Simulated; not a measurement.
# CuSbS2 (Chalcostibite): how G0W0 depends on its starting point, part 2 of 2

One-shot GW is not self-consistent; how far does the start matter for CuSbS2 (Chalcostibite)?

G0W0 on several functionals, plane waves, PAW. Known limits of the many-body steps: not at the basis limit; d shell near the gap, gap tends to lie low; no spin-orbit coupling; coarse k mesh.

So far. Step 2 (G0W0 on LDA): The gap on the mesh goes from 0.81 eV to 1.19 eV, a correction of +0.38 eV. Between the two edge states, bare exchange in place of the xc potential would open the gap by 8.02 eV, and correlation takes back 7.64 eV.

In doubt: one-shot GW on d or f shells is unsure, so the values of those runs are not to be relied on; masses and optical values from hybrid runs of this build are listed as unsure (step 4), which bears on the screening that GW takes from such a start.

## 3. G0W0 on r2SCAN

One-shot GW remembers its start. Another functional's orbitals and levels show by how much.

This step: G0W0 on r2SCAN, plane waves, PAW; PAW set soft_1.

Input file input.yaml:

```yaml
crystal:
  lattice:
    - [6.016, 0.0, 0.0]
    - [0.0, 3.7968, 0.0]
    - [0.0, 0.0, 14.499]
  atoms:
    - { symbol: Cu, position: [0.7463, 0.75, 0.1721] }
    - { symbol: Cu, position: [0.7537, 0.25, 0.6721] }
    - { symbol: Cu, position: [0.2463, 0.75, 0.3279] }
    - { symbol: Cu, position: [0.2537, 0.25, 0.8279] }
    - { symbol: Sb, position: [0.2245, 0.25, 0.0636] }
    - { symbol: Sb, position: [0.2755, 0.75, 0.5636] }
    - { symbol: Sb, position: [0.7245, 0.25, 0.4364] }
    - { symbol: Sb, position: [0.7755, 0.75, 0.9364] }
    - { symbol: S, position: [0.624, 0.25, 0.096] }
    - { symbol: S, position: [0.876, 0.75, 0.596] }
    - { symbol: S, position: [0.124, 0.25, 0.404] }
    - { symbol: S, position: [0.376, 0.75, 0.904] }
    - { symbol: S, position: [0.131, 0.75, 0.1787] }
    - { symbol: S, position: [0.369, 0.25, 0.6787] }
    - { symbol: S, position: [0.631, 0.75, 0.3213] }
    - { symbol: S, position: [0.869, 0.25, 0.8213] }
kpoints:
  mp_grid: { grid: [2, 4, 2] }
hamiltonian:
  xc: r2scan
  pseudopotentials: { kind: paw, paw: { folder: soft_1 } }
scf:
  occupations: { method: fixed }
gw:
  n_empty_bands: 988
  ecut_chi: 120.0
  qp_bands: [v4, c4]
  qp_kpoints: band_edges
  screening: { model: contour_deformation }
```

Started as:

```console
> dft run input.yaml --threads 3 --pin off --max-ram 92160MiB --backend cuda --events-out ev --progress --plain --runs-dir out --devices 1 --max-vram 13GiB
```

Numbers of over 12 decimals in the logs are rounded to 6 here.

Output:

```text
GPUs: using 1 of 1 available (devices: 1).
[...]
GPU FFT provider: cuFFT
GPU libraries: cuBLAS 13.8.2, cuFFT 12.4.0, cuSOLVER 12.3.4
Crystal: 16 atoms, lattice volume = 331.180 Å³
Basis set: ecut = 500 eV, 8353 PW (Γ), exchange–correlation on 180×120×432 points (64 copies of the dense FFT grid, shifted against one another)
Bands: 111, of which v1, the nominal top of the filled ones, is band 92 counted from 1 (91 counted from 0)
Symmetry: 8 space group operations
[...]
k-points: 12 of 16
[...]
GPU buffer pool allocated for 145800 grid points (all kernels)
GPU transforms: local potential: pruned to the plane-wave sphere, on 45×27×108; band sums: pruned to the plane-wave sphere, on 45×30×108
[...]
SCF iter   1: F=—  HF=-59773.980346 eV  |F-HF|=—  |Δ(HF+E_count)|=         —  Δρ=3.60e-2  dr2=7.26e0  dr2_τ=9.88e-2  ethr=3.10e-3  ⟨swp⟩=5.0  Hψ=4502  notcnv=0  defer=183
[...]
SCF iter  11: F=-59773.395122 eV  HF=-59773.395122 eV  |F-HF|=1.06e-8  |Δ(HF+E_count)|=   3.19e-8  Δρ=3.03e-6  dr2=2.70e-8  dr2_τ=5.02e-10  ethr=5.43e-11  ⟨swp⟩=13.8  Hψ=6381  notcnv=0
SCF 1 converged in 11 iterations: F = -59773.395122 eV  dr2 = 2.70e-8
[...]
NSCF: frozen V_eff on 12 k-points
[...]
G₀W₀ screening: q 1/12
[... further progress lines ...]
SCF converged after 11 iterations
Free energy (F): -59773.395122 eV
[...]
Internal energy: -59773.395122 eV  (E = F + TS)
E sigma→0 (E₀):  -59773.395122 eV
Fermi energy:    8.824057 eV
[...]
--- Band table (eV; the first three rows and the last of 12) ---
  k-point 0: bands = [... 88 lower, 8.6369, 8.7131, 8.7178, 8.8241, 10.0365, 10.3217, 10.3756, 10.6838, ... 15 higher]
  k-point 1: bands = [... 88 lower, 8.7355, 8.7355, 8.7873, 8.7873, 10.1680, 10.1680, 10.5273, 10.5273, ... 15 higher]
  k-point 2: bands = [... 88 lower, 8.1485, 8.2593, 8.2841, 8.6010, 10.4007, 10.6196, 11.0121, 11.3470, ... 15 higher]
  k-point 11: bands = [... 88 lower, 8.0520, 8.0520, 8.0520, 8.0520, 9.8929, 9.8929, 9.8929, 9.8929, ... 15 higher]
[...]
0    89      8.6369   -33.6569     5.1579   -28.5423  0.6884     8.6801     8.6802  root
     0    90      8.7131   -32.8240     5.0952   -27.7300  0.6926     8.7143     8.7143  root
     0    91      8.7178   -29.7363     4.1972   -25.4985  0.7035     8.6771     8.6772  root
     0    92      8.8241   -32.8329     4.8109   -28.0425  0.6971     8.8445     8.8445  root
     0    93     10.0365    -9.8627    -3.5674   -13.4830  0.7712    10.0895    10.0894  root
     0    94     10.3217   -10.5790    -3.4464   -14.0972  0.7663    10.3936    10.3935  root
     0    95     10.3756    -9.9066    -3.7670   -13.7649  0.7623    10.4670    10.4667  root
     0    96     10.6838    -9.8296    -3.8071   -13.7413  0.7578    10.7887    10.7884  root
[...]
11    93      9.8929   -11.5751    -3.1772   -14.8424  0.7652     9.9831     9.9829  root
    11    94      9.8929   -11.5751    -3.1772   -14.8424  0.7652     9.9831     9.9829  root
    11    95      9.8929   -11.5751    -3.1772   -14.8424  0.7652     9.9831     9.9829  root
    11    96      9.8929   -11.5751    -3.1772   -14.8424  0.7652     9.9831     9.9829  root
```

Run time: 2.8 min. Hardware: 1 × NVIDIA H100 80GB HBM3 (shared by 6 runs) with 3 threads of AMD EPYC 7R13 (Zen 3), shared host; peak memory 5.4 GiB.

Numbers from this step:

| Property | Result |
| --- | --- |
| bands summed | 1080 |
| RPA ε∞ on this mesh (eigenvalues) | 9.519, 11.81, 13.65 |
| plane waves in the screening matrix | 1021 |
| q-points in the mesh | 16 |
| G0W0 gap on the mesh | 1.138 eV |
| k of the valence top | 0, 0, 0 |
| k of the conduction bottom | -0.5, -0.5, -0.5 |
| starting gap on the mesh | 1.069 eV |
| Z at the valence top | 0.6971 |
| Z at the conduction bottom | 0.7652 |
| least direct G0W0 gap on the computed points | 1.245 eV |

Against the run with 2×4×2 mesh, 988 empty bands, screening to 120 eV, PAW set soft_1 files on LDA, the gap moves by −0.05 eV, while the start moved by +0.26 eV.

## 4. G0W0 on HSE06

This step: G0W0 on HSE06, plane waves, PAW; PAW set soft_1.

input.yaml, as its differences from that of step 3:

```diff
@@ -25,3 +25,3 @@
 hamiltonian:
-  xc: r2scan
+  xc: hse06
   pseudopotentials: { kind: paw, paw: { folder: soft_1 } }
```

Output:

```text
GPUs: using 1 of 1 available (devices: 1).
[...]
davidson cushion auto → on  (no smearing: the cushion is to keep the highest requested band from converging to the state above it; pin scf.eigensolver.cushion to override)
[...]
GPU FFT provider: cuFFT
GPU libraries: cuBLAS 13.8.2, cuFFT 12.4.0, cuSOLVER 12.3.4
Crystal: 16 atoms, lattice volume = 331.180 Å³
Basis set: ecut = 420 eV, 6481 PW (Γ)
[...]
0    95     10.4859    -9.6163    -3.7434   -13.3809  0.7863    10.5071    10.5071  root
     0    96     10.8270    -9.5093    -3.7700   -13.3014  0.7833    10.8491    10.8491  root
[...]
11    93      9.9602   -10.5924    -3.3546   -14.0045  0.7899    10.0178    10.0177  root
    11    94      9.9602   -10.5924    -3.3546   -14.0045  0.7899    10.0178    10.0177  root
    11    95      9.9602   -10.5924    -3.3546   -14.0045  0.7899    10.0178    10.0177  root
    11    96      9.9602   -10.5924    -3.3546   -14.0045  0.7899    10.0178    10.0177  root
[key lines of the parts left out:]
Free energy (F): -59677.053015 eV
Fermi energy:    8.258582 eV
```

Run time: 4.3 min. Hardware: 1 × NVIDIA H100 80GB HBM3 (shared by 6 runs) with 3 threads; peak memory 5.2 GiB.

Numbers from this step:

* bands summed: 1080
* RPA ε∞ on this mesh (eigenvalues): 7.668, 8.732, 9.886
* plane waves in the screening matrix: 1021
* G0W0 gap on the mesh: 1.400 eV
* k of the valence top: 0, 0, 0
* k of the conduction bottom: -0.5, -0.5, -0.5
* starting gap on the mesh: 1.702 eV
* least direct G0W0 gap on the computed points: 1.499 eV

Against the run with 2×4×2 mesh, 988 empty bands, screening to 120 eV, PAW set soft_1 files on r2SCAN, the gap moves by +0.26 eV, while the start moved by +0.63 eV.

## 5. The starts together

All on the 2×4×2 mesh with 988 empty bands and screening to 120 eV. Times are wall times on 1 × NVIDIA H100 80GB HBM3 (shared by 6 runs) with 3 threads of AMD EPYC 7R13 (Zen 3), shared host, good to a factor of about two.

```csv
start,starting gap (eV),shift (eV),G0W0 gap (eV),RPA ε∞ (harmonic mean),"Z (valence, conduction)",time
LDA,0.81,+0.38,1.19,14.10,"0.69, 0.75",93 s
r2SCAN,1.07,+0.07,1.14,11.41,"0.70, 0.77",2.8 min
HSE06,1.70,−0.30,1.40,8.67,"0.74, 0.79",4.3 min
```

The parts of the quasiparticle energy at the two band edges (eV; QP = start + Σx + Σc − Vxc):

```
   run               edge  start      Σx     Σc     Vxc     Z     QP
   LDA        valence top   8.60  -31.39   4.44  -26.90  0.69   8.55
   LDA  conduction bottom   9.41  -11.83  -3.20  -15.37  0.75   9.74
r2SCAN        valence top   8.82  -32.83   4.81  -28.04  0.70   8.84
r2SCAN  conduction bottom   9.89  -11.58  -3.18  -14.84  0.77   9.98
 HSE06        valence top   8.25  -29.32   3.67  -26.02  0.74   8.62
 HSE06  conduction bottom   9.96  -10.59  -3.35  -14.00  0.79  10.02
```

For a hybrid start, Vxc holds its share of exact exchange.

## 6. Outcome

- G0W0@LDA: 1.19 eV (start 0.81 eV)
- G0W0@r2SCAN: 1.14 eV (start 1.07 eV)
- G0W0@HSE06: 1.40 eV (start 1.70 eV)
- known limits: not at the basis limit; d shell near the gap, gap tends to lie low; no spin-orbit coupling; coarse k mesh

What this shows: The starting gaps span 0.89 eV and the G0W0 gaps 0.26 eV. Between LDA and HSE06, 0.21 eV of the 0.89 eV survives, 23 %. The order is not kept throughout: r2SCAN starts 0.26 eV above LDA and ends 0.05 eV below it, so orbitals matter beside the gap. HSE06 screens less than LDA (ε∞ 8.67 against 14.10). Of the 0.21 eV by which its G0W0 gap is higher, the correlation part gives +0.61 eV, and exchange with the one-particle terms, which follow the orbitals, −0.40 eV. On HSE06 the correction is negative: that start lies above its own G0W0 value. The smallest correction, +0.07 eV, is on r2SCAN, the start nearest to reproducing itself. Bands and cutoff are finite, so the gap is not at the basis limit. The miss can reach some tenths of an eV and take either sign; the mesh is an error of its own. The 2×4×2 mesh is coarse for this cell (its supercell is 12 Å along the shortest edge). The RPA ε∞ on it, from the LDA start, is 11.35, 14.47 and 18.01; such meshes misread the long-range screening, most where the gap is narrow. A d shell, filled or nearly so, lies near the gap. One-shot GW converges very slowly in bands there, not always from below, and on a semilocal start the gap tends to come out low; starts rich in exact exchange can overshoot instead. The many-body steps are scalar-relativistic: spin-orbit coupling is not in them.

[Paths, hosts, dates, memory and timing lines, banners, echoed tables and standing remarks are left out of the program output.]

[Logs are printed without paths, hosts, clocks, repeated set-up lines and the standing remarks that a program may print on its own settings, such as how far it seeks lower states.]

[Runs of the session that timed out or met a known fault of the program may be left out.]

[Cells called generated may have been cut or substituted from an entry of the Crystallography Open Database or the Materials Project.]

[Hosts, paths, dates, database ids (printed as entryN), source tags and the programs' standing remarks are cut or masked in the printed files.]
